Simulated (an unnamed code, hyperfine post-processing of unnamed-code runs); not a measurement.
# Muon sites in Na2SO4, part 2 of 2

Wanted: stable muon positions in Na2SO4, their energies and their couplings to electrons and nuclei. The muon is a hydrogen atom in the runs.

unnamed code; PBE.

So far. Step 3 (Start at (-0.012, 0.006, -0.003), neutral cell): Nearest to the muon at the end: O 2.11 Å, O 2.12 Å, Na 2.38 Å, S 2.38 Å, S 2.39 Å, Na 2.40 Å. The cell keeps 1.00 μB; muon coupling A_iso 4377 MHz. Step 4 (Start at (0.245, 0.085, 0.363), cell charge +1): Nearest to the muon at the end: O 1.07 Å, O 1.42 Å, S 2.19 Å, S 2.42 Å, O 2.51 Å, O 2.53 Å. The second moment of the nuclear dipoles gives a zero-field width Δ of 0.118 μs⁻¹.

The database entry behind the starting cell is an old determination (1940), so it need not match the best structure at ambient conditions.

In doubt: warnings of the run leave room for a lower electronic state (step 5), so energies may not be the lowest and differences between runs may mislead.

## Step 5: Start at (0.454, 0.026, 0.487), neutral cell

Level of this step: DFT, PBE, plane-wave PAW, PAW set soft_2, collinear spin, scalar-relativistic (unnamed code).

The electron is added to the relaxed positive state, to see whether it binds there.

input.yaml reads:

```yaml
crystal:
  lattice:
    - [-2.795, -4.465, 0.0]
    - [2.795, -4.465, 0.0]
    - [0.0, 0.0, 6.98]
  atoms:
    - { symbol: S, position: [0.8274287878, 0.8636170749, 0.7237142941] }
    - { symbol: S, position: [0.1486129317, 0.1363020282, 0.2526773923] }
    - { symbol: Na, position: [0.4904875783, 0.5050657136, 0.4976016372] }
    - { symbol: Na, position: [0.4672036231, 0.521817933, -0.0156707706] }
    - { symbol: Na, position: [0.1235922092, 0.2288022554, 0.7865441261] }
    - { symbol: Na, position: [0.8093010024, 0.8007858649, 0.1975405909] }
    - { symbol: O, position: [0.2526768401, 0.1964557417, 0.4526765552] }
    - { symbol: O, position: [0.7591805619, 0.706036125, 0.8761419992] }
    - { symbol: O, position: [0.7228634288, 0.8057687311, 0.5324550576] }
    - { symbol: O, position: [0.2889201688, 0.227701117, 0.1039210242] }
    - { symbol: O, position: [0.8396019274, 0.3001983623, 0.2507384285] }
    - { symbol: O, position: [0.138669284, 0.7647505669, 0.7177701176] }
    - { symbol: O, position: [0.681814967, 0.1743087649, 0.7570339338] }
    - { symbol: O, position: [0.2405012118, 0.8274891734, 0.2431255154] }
    - { symbol: H, position: [0.4538754775, 0.0261105478, 0.4871200985], spin: 0.8 }
magnetization:
  spin_polarized: true
kpoints:
  mp_grid: { grid: [2, 2, 2] }
scf:
  lower_state_search: "off"
  occupations: { method: fermi_dirac, width: 0.02 }
hamiltonian:
  xc: pbe
output:
  efg:
    contact_densities: true
    quadrupole_moments_barn: { S: -0.0694, Na: 0.104, O: -0.02558 }
  forces: true
# [... lines on directions and stored grids left out ...]
relax:
  f_tol: 0.03
  max_steps: 35
```

On the command line:

```console
$ dft run input.yaml --threads 4 --pin off --max-ram 8192MiB --backend cpu --events-out ev --progress --plain --runs-dir out
```

Numbers of over 12 decimals in the logs are rounded to 6 here.

Output:

```text
[...]
Crystal: 15 atoms, lattice volume = 174.216 Å³
Basis set: ecut = 420 eV, 3413 PW (Γ), exchange–correlation on 72×72×96 points (8 copies of the dense FFT grid, shifted against one another)
Bands: 64, of which v1, the nominal top of the filled ones, is band 49 counted from 1 (48 counted from 0)
Symmetry: 1 space group operations
[...]
k-points: 8
[...]
Starting moments: Σ|m| = 0.8 μB on 1 of 15 sites
[...]
SCF iter   1: F=—  HF=-12318.536187 eV  |F-HF|=—  |Δ(HF+E_count)|=         —  Δρ=6.07e-2 (↑6.07e-2 ↓6.01e-2)  dr2=3.28e1  dr2_m=2.37e-1  M=0.055 μB ∫|m|=0.213 μB  β_m=0.30  ethr=3.10e-3  ⟨swp⟩=6.1  Hψ=4229  notcnv=0  defer=13
[...]
spin=Collinear: Kerker preconditioning applied to the charge; magnetization (m = ρ↑ − ρ↓) channel mixes plain (no charge-response kernel on spin).
[...]
--- Relaxed structure (18 steps of the walk, 18 accepted, 0 SCFs on fresh bases) ---
  F+E_penalty+E_count = -12308.04912495 eV   max|allowed force component| = 2.910e-2 eV/Å
  atoms:
    - { symbol: S, position: [0.847768, 0.851297, 0.721606] }
    - { symbol: S, position: [0.141322, 0.112289, 0.245711] }
    - { symbol: Na, position: [0.499449, 0.521069, 0.486300] }
    - { symbol: Na, position: [0.469844, 0.500963, -0.021934] }
    - { symbol: Na, position: [0.117795, 0.220055, 0.798238] }
    - { symbol: Na, position: [0.779160, 0.803407, 0.197324] }
    - { symbol: O, position: [0.243716, 0.277981, 0.504997] }
    - { symbol: O, position: [0.776987, 0.691619, 0.872862] }
    - { symbol: O, position: [0.751703, 0.794614, 0.532101] }
    - { symbol: O, position: [0.302835, 0.190137, 0.095942] }
    - { symbol: O, position: [0.827005, 0.293232, 0.218205] }
    - { symbol: O, position: [0.158142, 0.763470, 0.725600] }
    - { symbol: O, position: [0.701330, 0.161083, 0.760554] }
    - { symbol: O, position: [0.209059, 0.801441, 0.210908] }
    - { symbol: H, position: [0.418614, 0.102553, 0.514976] }
[key lines of the parts left out:]
SCF converged after 7 iterations
Magnetization: 1.0000 μB (49.0000 up, 48.0000 down)
Free energy (F): -12308.049125 eV
Fermi energy:    6.206592 eV
```

The job ended after 1.9 min (4 threads of Arm Neoverse N1, shared host; peak memory 0.64 GiB).

Step by step:

```tsv
step	energy less that of the first step (eV)	largest force component (eV/Å)
1	0.0000	0.8662
2	-0.0394	0.6249
3	-0.0933	0.3362
4	-0.1663	1.3374
5	-0.5860	2.5501
6	-1.0579	2.1695
7	-1.3298	2.1692
8	-1.5085	0.7575
9	-1.5657	0.6589
10	-1.5883	0.0879
11	-1.5893	0.1886
12	-1.5961	0.0700
13	-1.5989	0.1139
14	-1.6060	0.1678
15	-1.6114	0.1111
16	-1.6143	0.0760
17	-1.6152	0.0904
18	-1.6156	0.0291
```

The atoms that moved most (Å):

```tsv
atom	dx	dy	dz	length
O7	0.253	-0.324	0.365	0.550
H15	0.312	-0.184	0.194	0.411
O14	0.015	0.257	-0.225	0.342
O11	0.016	0.087	-0.227	0.244
O10	-0.144	0.106	-0.056	0.187
S2	-0.047	0.140	-0.049	0.155
Na6	0.092	0.123	-0.002	0.153
Na3	0.020	-0.111	-0.079	0.138
```

Final coordinates:

```cif
data_structure
_symmetry_space_group_name_H-M 'P 1'
_symmetry_Int_Tables_number 1
_cell_length_a 5.2677
_cell_length_b 5.2677
_cell_length_c 6.9800
_cell_angle_alpha 90.000
_cell_angle_beta 90.000
_cell_angle_gamma 64.091
_cell_volume 174.22
loop_
_atom_site_label
_atom_site_type_symbol
_atom_site_fract_x
_atom_site_fract_y
_atom_site_fract_z
_atom_site_occupancy
S1 S 0.84777 0.85130 0.72161 1
S2 S 0.14132 0.11229 0.24571 1
Na3 Na 0.49945 0.52107 0.48630 1
Na4 Na 0.46984 0.50096 0.97807 1
Na5 Na 0.11779 0.22005 0.79824 1
Na6 Na 0.77916 0.80341 0.19732 1
O7 O 0.24372 0.27798 0.50500 1
O8 O 0.77699 0.69162 0.87286 1
O9 O 0.75170 0.79461 0.53210 1
O10 O 0.30283 0.19014 0.09594 1
O11 O 0.82701 0.29323 0.21821 1
O12 O 0.15814 0.76347 0.72560 1
O13 O 0.70133 0.16108 0.76055 1
O14 O 0.20906 0.80144 0.21091 1
H15 H 0.41861 0.10255 0.51498 1
```

Nearest to the muon at the end: O 0.98 Å, O 1.80 Å, S 2.37 Å, O 2.38 Å, Na 2.43 Å, Na 2.44 Å. The cell keeps 1.00 μB; muon coupling A_iso -72.70 MHz.

## Step 6: The sites together

```tsv
start	cell charge	energy above the lowest of this charge (eV)	nearest atoms (Å)	A_iso (MHz)	Δ (μs⁻¹)
1	+1	0.32	O 1.06, O 1.49	-	0.125
1	0	0.52	O 2.11, O 2.12	4377	-
2	+1	0.00	O 1.07, O 1.42	-	0.118
2	0	0.00	O 0.98, O 1.80	-72.70	-
```

## Step 7: What came out

* lowest site found, positive muon: O 1.07, O 1.42 Å; Δ 0.118 μs⁻¹
* lowest site found, neutral cell: O 0.98, O 1.80 Å; A_iso -72.70 MHz
* muonium site, 0.52 eV higher: O 2.11, O 2.12 Å; A_iso 4377 MHz

**Reading.** The positive muon binds to one O at 1.07 Å. The lowest neutral state keeps -2 % of free muonium's measured coupling (4463 MHz, which PBE overshoots by a few per cent), so most of the spin lies away from the muon. In zero field the polarisation of the positive muon would relax on a scale of 1/Δ = 8.5 μs. Compact muonium, with 98 % of the free coupling, forms at a site 0.52 eV higher. Only a few starting points were tried, so a lower site may exist. The muon is held at rest: its zero-point motion, several tenths of an eV, can reorder sites and changes contact couplings. A charged cell sits in a uniform background, and the muon's images lie only 5.3 Å apart, which can shift site energies by tenths of an eV. Semilocal functionals tend to spread the electron of a neutral centre too far.

[Logs are printed without paths, hosts, clocks, repeated set-up lines and the standing remarks that a program may print on its own settings, such as how far it seeks lower states.]

[Hosts, paths, dates, database ids (printed as entryN), source tags and the programs' standing remarks are cut or masked in the printed files.]
